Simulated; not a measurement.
# KBr: B_T against temperature, fitted and tested on a withheld row

System: KBr, 1 K and 1 Br in the cell, space group Fm-3m. Cell as run: a = 4.673, b = 4.673, c = 4.673 Å, angles 60.0, 60.0, 60.0°, 2 atoms. From the study “How KBr (Fm-3m) expands on warming”.

Method: DFT r2SCAN, scalar-relativistic, plane waves, PAW. Settings shared by all rows: cutoff 580 eV, 8×8×8 k-mesh, fixed occupations, search for lower states off, menu sort level, 4×4×4 q-mesh, PAW set soft 2. The program's warnings: thermal expansion settings.

Quasi-harmonic; a, b, c are the run's own cell vectors.

Results; the value marked ? is withheld:

| temperature (K) | B_T (GPa) |
| --- | --- |
| 0 | 15.49 |
| 25 | 15.47 |
| 50 | 15.33 |
| 75 | 15.12 |
| 100 | 14.88 |
| 125 | 14.63 |
| 150 | 14.38 |
| 175 | 14.12 |
| 200 | 13.86 |
| 225 | 13.59 |
| 250 | 13.32 |
| 275 | 13.04 |
| 298.15 | 12.78 |
| 300 | 12.76 |
| 325 | 12.47 |
| 350 | 12.18 |
| 375 | 11.88 |
| 400 | 11.57 |
| 425 | 11.26 |
| 450 | 10.93 |
| 475 | 10.60 |
| 500 | ? |

**Question.** Choose a law, fit it, and give the withheld B_T (temperature = 500 K).

**Law.** Once most modes are excited, both the growth of the volume and the vibrations' own part of the curvature go almost in proportion to T, so B_T is close to a straight line. Only rows from 300 K up are used. In symbols, B_T = c0 + c1 τ, τ = T/100 K, with B_T in GPa.

**Fit.** Least squares on 8 rows: the means are 3.875 for τ and 11.7063 for the value; the sums about the means are Sxx = 2.625 and Sxy = -3.23625. So c1 = Sxy/Sxx = -1.2329 and c0 = 11.7063 − c1 × 3.875 = 16.4836.

| temperature (K) | τ | computed | fit | computed − fit |
| --- | --- | --- | --- | --- |
| 300 | 3 | 12.76 | 12.785 | -0.025 |
| 325 | 3.25 | 12.47 | 12.477 | -0.007 |
| 350 | 3.5 | 12.18 | 12.168 | 0.012 |
| 375 | 3.75 | 11.88 | 11.860 | 0.020 |
| 400 | 4 | 11.57 | 11.552 | 0.018 |
| 425 | 4.25 | 11.26 | 11.244 | 0.016 |
| 450 | 4.5 | 10.93 | 10.936 | -0.006 |
| 475 | 4.75 | 10.60 | 10.627 | -0.027 |

The modulus falls by 1.23 GPa for each 100 K, 9.6 % of its value at 300 K.

**Prediction.** At temperature = 500 K, τ = 5, so the law predicts 10.319 GPa. The computed value is 10.25 GPa, 0.069 below the prediction (0.7 % of it). The row lies beyond the fitted rows, so this is an extrapolation. The miss is 3.9 times the rms residual of the fit, 0.018.

Cost of the run (DFPT phonons and thermal expansion, r2SCAN, KBr, 2 atoms, k-mesh 8×8×8, cutoff 580 eV, q-mesh 4×4×4): 2.1 h of wall time on 4 threads of Arm Neoverse V1, shared host.

[Hosts, paths, dates, database ids (printed as entryN), source tags and the programs' standing remarks are cut or masked in the printed files.]

[A step with changed settings may run another functional than the one named; its input shows which.]

[Pressures of single members of a volume series are the stress at the run's cutoff; with an incomplete basis they can lie off −dE/dV of the same runs, and they are not shown converged.]
